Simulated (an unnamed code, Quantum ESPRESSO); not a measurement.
# Lattice dynamics of KI (Pm-3m) in two programs, part 4 of 4

How does KI (Pm-3m) vibrate, and is this structure a minimum?

Quantum ESPRESSO 7.5; DFT LDA, scalar-relativistic, plane waves, JTH PAW pseudopotentials.

So far, lowest frequency on the path (cm⁻¹): step 12 (the dispersion under another sum rule (asr no)) 0.838.

### 13. Cross-check with the unnamed code

The same cell goes through another code, with its own cutoff. The potentials differ. Its k mesh is centred on Γ.

This step: DFT LDA, scalar-relativistic, plane waves, PseudoDojo norm-conserving pseudopotentials (unnamed code).

The input, input.yaml:

```yaml
crystal:
  lattice:
    - [4.124186147, 0.0, 0.0]
    - [0.0, 4.124186147, 0.0]
    - [0.0, 0.0, 4.124186147]
  atoms:
    - { symbol: K, position: [0.0, 0.0, 0.0] }
    - { symbol: I, position: [0.5, 0.5, 0.5] }
kpoints:
  mp_grid: { grid: [6, 6, 6] }
hamiltonian:
  xc: lda
  pseudopotentials: { kind: nc, accuracy: standard }
scf:
  occupations: { method: fixed }
output:
  eigenvalues: true
phonons:
  method: dfpt
  dielectric: true
  rigid_motions: translations
  qmesh: [2, 2, 2]
  temperatures: { t_max: 1000, t_step: 50 }
  qpath:
    path:
      - [[0.0, 0.0, 0.0], [0.0, 0.5, 0.0], [0.5, 0.5, 0.0], [0.0, 0.0, 0.0], [0.5, 0.5, 0.5], [0.0, 0.5, 0.0]]
      - [[0.5, 0.5, 0.5], [0.5, 0.5, 0.0]]
    npoints: 12
```

On the command line:

```console
$ dft run input.yaml --threads 4 --pin off --max-ram 8192MiB --backend cpu --events-out ev --progress --plain --runs-dir out
```

The log of the run:

```text
Engine: dft, aarch64-unknown-linux-gnu
Pseudopotentials: kind: nc
Pseudopotential: K, nc, valence charge 9, recommended cutoff 979.609905 eV (normal), K.nc.paw (PseudoDojo's, or run here from an input of PseudoDojo's; its table is named by hamiltonian.pseudopotentials.accuracy)
Pseudopotential: I, nc, valence charge 7, recommended cutoff 952.398519 eV (normal), I.nc.paw (PseudoDojo's, or run here from an input of PseudoDojo's; its table is named by hamiltonian.pseudopotentials.accuracy)
Functional definition: SPW92
  exchange = slater_x
  correlation = pw_c
Crystal: 2 atoms, lattice volume = 70.148 Å³
Basis set: ecut = 979.609905 eV, 4945 PW (Γ), exchange–correlation on 90×90×90 points (8 copies of the dense FFT grid, shifted against one another)
Bands: 12, of which v1, the nominal top of the filled ones, is band 8 counted from 1 (7 counted from 0)
Symmetry: 48 space group operations
k-points: 40 of 216 (irreducible under 8 space group operations, time reversal used)
Non-local potential: K, projectors of the file, l = 0: 2, l = 1: 2, l = 2: 2
Non-local potential: I, projectors of the file, l = 0: 2, l = 1: 2, l = 2: 2, l = 3: 2
Initial density: superposition of atomic densities (chi_scale 0.1, normalization cell, long waves kept (reshape's long-wave potential 0.00 eV rms))
Initial wavefunctions: pseudopotential atomic-orbital guess
Functional: x = slater, c = lda
SCF iter   1: F=—  HF=-1171.775270 eV  |F-HF|=—  |Δ(HF+E_count)|=         —  Δρ=2.97e-2  dr2=1.07e0  ethr=3.10e-3  ⟨swp⟩=6.2  Hψ=3092  notcnv=0  defer=65
preconditioner: auto → none  [insulator: Δε(μ)=2.503 eV  Ē_g=13.788 eV  n_scr=6 (ndim 8)  ℏωp=16.6 eV  f_vac=0.000  ε∞_Penn≈2.4]
SCF iter   2: F=—  HF=-1171.280226 eV  |F-HF|=—  |Δ(HF+E_count)|=   4.95e-1  Δρ=6.00e-3  dr2=2.79e-2  ethr=3.10e-3  ⟨swp⟩=3.7  Hψ=1467  notcnv=0  defer=60
SCF iter   3: F=—  HF=-1171.274383 eV  |F-HF|=—  |Δ(HF+E_count)|=   5.84e-3  Δρ=2.98e-3  dr2=4.46e-3  ethr=1.74e-4  ⟨swp⟩=4.0  Hψ=903  notcnv=0  defer=70
SCF iter   4: F=—  HF=-1171.274165 eV  |F-HF|=—  |Δ(HF+E_count)|=   2.18e-4  Δρ=3.76e-4  dr2=1.27e-4  ethr=2.79e-5  ⟨swp⟩=2.7  Hψ=664  notcnv=0  defer=72
SCF iter   5: F=—  HF=-1171.274189 eV  |F-HF|=—  |Δ(HF+E_count)|=   2.35e-5  Δρ=5.15e-5  dr2=2.40e-6  ethr=7.94e-7  ⟨swp⟩=2.9  Hψ=871  notcnv=0  defer=70
SCF iter   6: F=—  HF=-1171.274194 eV  |F-HF|=—  |Δ(HF+E_count)|=   5.32e-6  Δρ=9.73e-6  dr2=8.65e-8  ethr=1.50e-8  ⟨swp⟩=2.4  Hψ=744  notcnv=0  defer=70
SCF iter   7: F=—  HF=-1171.274169 eV  |F-HF|=—  |Δ(HF+E_count)|=   2.50e-5  Δρ=1.14e-6  dr2=1.09e-9  ethr=5.41e-10  ⟨swp⟩=2.1  Hψ=803  notcnv=0  defer=61
SCF iter   8: F=-1171.274169 eV  HF=-1171.274169 eV  |F-HF|=5.73e-11  |Δ(HF+E_count)|=  4.59e-11  Δρ=2.60e-7  dr2=6.74e-11  ethr=1.00e-12  ⟨swp⟩=14.8  Hψ=4988  notcnv=0
SCF 1 converged in 8 iterations: F = -1171.274169 eV  dr2 = 6.74e-11
DFPT response loops at Γ: preconditioner auto → none (the input reference at scf.mixing.eps_inf says where Resta's filter doesn't serve); β = 0.50; Broyden in place of MSR1
── the response to a field inside a basis, on 8×8×8 k-points: an SCF that follows is theirs, and a resumed run solves both again ──
Bands: 9, of which v1, the nominal top of the filled ones, is band 8 counted from 1 (7 counted from 0)
k-points: 20 of 512
Initial density: handed on by an earlier stage of this run
Initial wavefunctions: pseudopotential atomic-orbital guess (no wavefunctions were taken with the density)
Eigensolver: Dense (20 Hₖ)
SCF iter   1: F=—  HF=-1171.273177 eV  |F-HF|=—  |Δ(HF+E_count)|=         —  Δρ=6.83e-5  dr2=1.45e-6  ethr=1.00e-1
preconditioner: auto → none  [insulator: Δε(μ)=3.820 eV  Ē_g=12.483 eV  n_scr=6 (ndim 8)  ℏωp=16.6 eV  f_vac=0.000  ε∞_Penn≈2.8]
SCF iter   2: F=-1171.273177 eV  HF=-1171.273177 eV  |F-HF|=1.42e-7  |Δ(HF+E_count)|=   1.52e-8  Δρ=3.13e-5  dr2=8.81e-8  ethr=9.09e-9
SCF 1 converged in 2 iterations: F = -1171.273177 eV  dr2 = 8.81e-8
DFPT response loops at Γ: mixed as the last ones told, above
WARN: field response: ε∞ stands inside a basis, on 8×8×8 points; the force constants stand on the 6×6×6 k-mesh, whose period is 12.49 times the interband length at k = (0.0000, 0.0000, 0.0000), direct gap 3.750 eV, under 14: take them and everything formed from them as unconverged, and compare with a denser kpoints.mp_grid
NSCF: frozen V_eff on 20 k-points
NSCF: frozen V_eff on 128 k-points
DFPT response loops at q = (0, 0, -0.5) (fractional): preconditioner auto → Resta (q_TF=auto, 2.133 Å⁻¹)  ε∞=4.3 (no band partly filled); β = 1.00, the filter's whole step (`scf.mixing.beta` (0.50) is not read by the response loops at its default; to damp them type it under 1.00, their step now; it binds the ground state too); Broyden in place of MSR1
NSCF: frozen V_eff on 128 k-points
DFPT response loops at q = (0, -0.5, -0.5) (fractional): mixed as the last ones told, above
NSCF: frozen V_eff on 80 k-points
DFPT response loops at q = (-0.5, -0.5, -0.5) (fractional): preconditioner auto → none (the input reference at scf.mixing.eps_inf says where Resta's filter doesn't serve); β = 0.50; Broyden in place of MSR1
SCF converged after 8 iterations
Free energy (F): -1171.274169 eV
Harris-Foulkes:  -1171.274169 eV  (|F-HF|=5.73e-11)
Internal energy: -1171.274169 eV  (E = F + TS)
E sigma→0 (E₀):  -1171.274169 eV
Fermi energy:    3.704746 eV
--- Per-component energies (eV) ---
  E_band       = -105.462284
  E_kinetic    = 366.586363
  E_local      = -826.709903  (includes V_loc(G=0)·N_el)
  E_nonlocal   = 172.267980
  E_hartree    = 215.422083
  E_xc         = -278.522855
  E_vxc        = -248.450797  (∫ρ·V_xc dr)
  E_ewald      = -820.317837
  E_smearing   = -0.000000  (= −TS)
  E_closure    = 0.000000  (closes the sum)
  Σ components = -1171.274169   (vs F -1171.274169, Δ=0.00e0)
--- Band table (eV; the first three rows and the last of 40) ---
  k-point 0: bands = [... 4 lower, -7.9140, 3.2661, 3.2661, 3.2661, 7.0162, 7.9904, 7.9904, 12.0608]
  k-point 1: bands = [... 4 lower, -7.7680, 2.4485, 3.2795, 3.2795, 7.6269, 8.2049, 8.8601, 11.9677]
  k-point 2: bands = [... 4 lower, -7.5101, 1.3309, 3.3056, 3.3056, 8.5935, 8.8245, 10.5099, 11.6170]
  k-point 39: bands = [... 4 lower, -7.1995, 1.6220, 1.6220, 1.6220, 9.1946, 9.1946, 9.1946, 12.7764]
--- Phonons (Γ-DFPT): 2 representative perturbations + reference, on 40 of 216 k-points (Σ response iterations 7) ---
  k mesh reduced under 8 symmetry operations, with k and −k counted as one. Each operation leaves every solved perturbation unchanged. A smaller set is not considered because the run solves the response to a homogeneous field
  ASR residual: 8.666e-4 → 0.000e0 eV/Å²; symmetrization residual: 2.204e-7 eV/Å²
  ASR residual per site (eV/Å²): 8.67e-4 5.71e-5
  Γ frequencies (cm⁻¹): 0.00 0.00 0.00 87.35 87.35 87.35
  ε∞ (high-frequency dielectric tensor):
        3.573575    -0.000000     0.000000
       -0.000000     3.573575     0.000000
        0.000000     0.000000     3.573575
  ε⁰ (static dielectric tensor: ions relaxed, cell fixed):
        8.195613     0.000000     0.000000
        0.000000     8.195613     0.000000
        0.000000     0.000000     8.195613
  ε⁰ − ε∞ (ionic part):
        4.622037     0.000000     0.000000
        0.000000     4.622037     0.000000
        0.000000     0.000000     4.622037
  softest optical mode at Γ: 87.35 cm⁻¹; the repairs (sum rule, projections) moved no ω² at Γ by more than (2.46 cm⁻¹)²
  Born effective charges Z* (e; rows j = field, columns β = displacement):
    site 0:
         1.22581   -0.00000    0.00000
         0.00000    1.22581    0.00000
         0.00000    0.00000    1.22581
    site 1:
        -1.22581    0.00000   -0.00000
        -0.00000   -1.22581    0.00000
        -0.00000    0.00000   -1.22581
  Z* charge neutrality: 2.848e-3 e pre-enforcement
  solved inside a basis spanned on kpoints, on 8×8×8 k-points, its susceptibility summed on 10×10×10: ε∞ is read to err by 1.1e-2, Z* by 1.2e-2 e (field_mesh: kpoints solves on kpoints); Z* is corrected for what the basis lacks
  optical modes at Γ without the LO–TO term, one row a degenerate level:
      ω (cm⁻¹)  modes    IR ((D/Å)²/amu)
         87.35      3             3.4794
  optical modes at Γ + LO–TO along q̂ = [1.0000, 0.0000, 0.0000]:
      ω (cm⁻¹)  modes    IR ((D/Å)²/amu)
         87.35      2             2.3196
        132.28      1             1.1598
  optical modes at Γ + LO–TO along q̂ = [0.0000, 1.0000, 0.0000]:
      ω (cm⁻¹)  modes    IR ((D/Å)²/amu)
         87.35      2             2.3196
        132.28      1             1.1598
  optical modes at Γ + LO–TO along q̂ = [0.0000, 0.0000, 1.0000]:
      ω (cm⁻¹)  modes    IR ((D/Å)²/amu)
         87.35      2             2.3196
        132.28      1             1.1598
--- Phonons (arbitrary-q DFPT): 4 irreducible q on the 2×2×2 mesh ---
  q = [0.0000, 0.0000, 0.0000] (star 1, of the zone-centre solve; hermiticity 5.26e-7, symmetrization 1.19e-14): -0.00 0.00 0.00 87.35 87.35 87.35
  q = [0.0000, 0.0000, -0.5000] (star 3, 4 solved perturbations in 208 linear systems a pass and spin channel, the states on 64 of 216 k-point pairs; hermiticity 5.34e-14, symmetrization 2.87e-13): 37.38 37.38 72.50 72.50 81.47 137.09
  q = [0.0000, -0.5000, -0.5000] (star 3, 4 solved perturbations in 208 linear systems a pass and spin channel, the states on 64 of 216 k-point pairs; hermiticity 1.90e-7, symmetrization 3.59e-13): 27.28 65.46 65.46 69.02 107.60 107.60
  q = [-0.5000, -0.5000, -0.5000] (star 1, 2 solved perturbations on 40 of 216 k-point pairs; hermiticity 1.76e-13, symmetrization 1.42e-12): 70.99 70.99 70.99 101.89 101.89 101.89
  sum rule: each row above includes the acoustic sum rule's correction from the zone centre's row sums; it moved no ω² by more than (2.46 cm⁻¹)²
  mesh force constants: q→R imaginary residual 1.32e-17; ASR residual 8.666e-4 → 0.000e0 eV/Å²; symmetrization residual 6.661e-16 eV/Å²
  interpolated dispersion: 75 rows × 6 modes
  density of states and harmonic sums: on the 16×16×16 q-mesh, interpolated from the force constants of a 2×2×2 supercell (with the dipole–dipole term)
  largest difference from the sums on the solved wave vectors: F 8.29e-2 eV, S 1.15e-4 and C_V 3.22e-5 eV/K
  zero-point energy: 0.027862 eV/cell   skipped modes (ω ≤ 0): 3   left out of the sums: 1.22e-4 of the cell's modes: C_V's classical limit lies that fraction below 3 k_B per atom; for a crystal, a wire or a layer, F and S can be off by more, and a phonons.interpolated_qmesh denser along its periods is the remedy for the sampling
```

It took 43 s on 4 threads of Arm Neoverse V2, shared host; peak memory 0.85 GiB.

This step gave:

* gap on the k-mesh: 3.311 eV
* sum-rule residual before enforcement: 8.67e-4 eV/Å²
* miss of the charge sum rule: 0.002848 e
* estimated error of the dielectric tensor: 0.01070
* estimated error of the Born charges: 0.01153 e
* lowest frequency on the path: 0 cm⁻¹
* mean frequency: 74.9 cm⁻¹
* Debye temperature (second moment): 149 K
* logarithmic mean frequency: 68.9 cm⁻¹
* highest optical zone-centre mode (no LO-TO term): 87.35 cm⁻¹
* lowest optical zone-centre mode: 87.35 cm⁻¹
* mean high-frequency dielectric constant: 3.574
* largest Born charge in size (third of the trace): 1.226 e
* mean static dielectric constant: 8.196

Transverse modes. Infrared lines, with heights relative to the strongest:

```csv
position (cm⁻¹),label,"IR intensity ((D/Å)²/amu), degenerate modes summed, relative"
87,T1u,100
```

The log warns that the force constants on this k mesh are to be taken as unconverged.

### 14. The two compared: QE JTH and the unnamed code, PseudoDojo

Numbers from this step:

```
root-mean-square difference             : 0.76 cm⁻¹
largest difference                      : 0.99 cm⁻¹
root-mean-square difference on the path : 0.7 cm⁻¹
largest difference on the path          : 1 cm⁻¹
```

The 12 of 21 modes that differ most. Frequencies side by side:

```csv
q (reciprocal lattice),mode,QE JTH (cm⁻¹),"unnamed code, PseudoDojo (cm⁻¹)"
0 0 0,4,88.31,87.35
0 0 0,5,88.31,87.35
0 0 0,6,88.31,87.35
0 0 -0.5,3,73.49,72.5
0 0 -0.5,4,73.49,72.5
0 0 -0.5,6,137.8,137.1
0 -0.5 -0.5,4,69.98,69.02
0 -0.5 -0.5,5,108.5,107.6
0 -0.5 -0.5,6,108.5,107.6
-0.5 -0.5 -0.5,4,102.8,101.9
-0.5 -0.5 -0.5,5,102.8,101.9
-0.5 -0.5 -0.5,6,102.8,101.9
```

The two runs side by side. Further quantities:

```csv
quantity,QE JTH,"unnamed code, PseudoDojo"
mean ε∞,3.618,3.574
"largest Born charge in size (e; the first before, the second after the charge sum rule)",1.248,1.226
```

The interpolated bands of the two lie on top of each other.

At the solved wavevectors the largest difference (acoustic modes at Γ apart) is 0.7 % of the highest mode.

### 15. What came out

```yaml
space_group_after_relaxation: Pm-3m
volume_per_atom: 35.1 Å³
gap_on_the_k_mesh: 3.31 eV
highest_optical_zone_centre_mode_no_lo_to_term: 88.3 cm⁻¹
highest_mode_moved_by_the_lo_to_term: 133.2 cm⁻¹
mean_high_frequency_dielectric_constant: 3.62
largest_born_charge_in_size_third_of_the_trace: 1.25 e
mean_static_dielectric_constant: 8.24
q_mesh: 2×2×2
lowest_mode_on_the_q_mesh_acoustic_ones_at_the_zone_centre_apart: 27.9 cm⁻¹
zero_point_energy_per_atom: 14.1 meV
heat_capacity_at_300_k: 24.6 J/(mol atoms K)
vibrational_entropy_at_300_k: 52.5 J/(mol atoms K)
imaginary_modes_on_the_q_mesh: none
largest_difference_from_dft_pseudodojo: 0.99 cm⁻¹
```

**Reading.** KI (Pm-3m) is dynamically stable on the 2×2×2 mesh; its spectrum reaches 138 cm⁻¹. At the LDA level the optical modes of KI (Pm-3m) at the zone centre (no LO-TO term) lie at 88 cm⁻¹. Along the directions run, the highest mode that the macroscopic field moves lies at 133 cm⁻¹. Lattice motion raises the mean dielectric constant from 3.618 to 8.238. The Born charge of I is -1.248 e against a formal charge of -1, somewhat above it. The Lyddane-Sachs-Teller relation holds: (ωLO/ωTO)² is 2.28 and ε₀/ε∞ is 2.28. QE JTH and the unnamed code, PseudoDojo agree to 0.99 cm⁻¹ (0.7 % of the highest mode compared) on all solved modes but the acoustic ones at Γ, without the LO-TO term. These are harmonic frequencies at zero temperature: anharmonic shifts and linewidths and thermal expansion are left out. Spin-orbit coupling is left out, which can matter for the heavy elements here. The unnamed code's log warns that force constants on this k mesh are to be taken as unconverged, an error that the frequencies of both programs share. The q mesh stands for a supercell only 8.2 Å across, so branches between the solved wavevectors are rough. The structure comes from a database and need not be the phase that is stable at ambient conditions.

[Host names and launcher messages were left out of these logs when they were recorded.]

[Logs are printed without paths, hosts, clocks, repeated set-up lines and the standing remarks that a program may print on its own settings, such as how far it seeks lower states.]

[Hosts, paths, dates, database ids (printed as entryN), source tags and the programs' standing remarks are cut or masked in the printed files.]
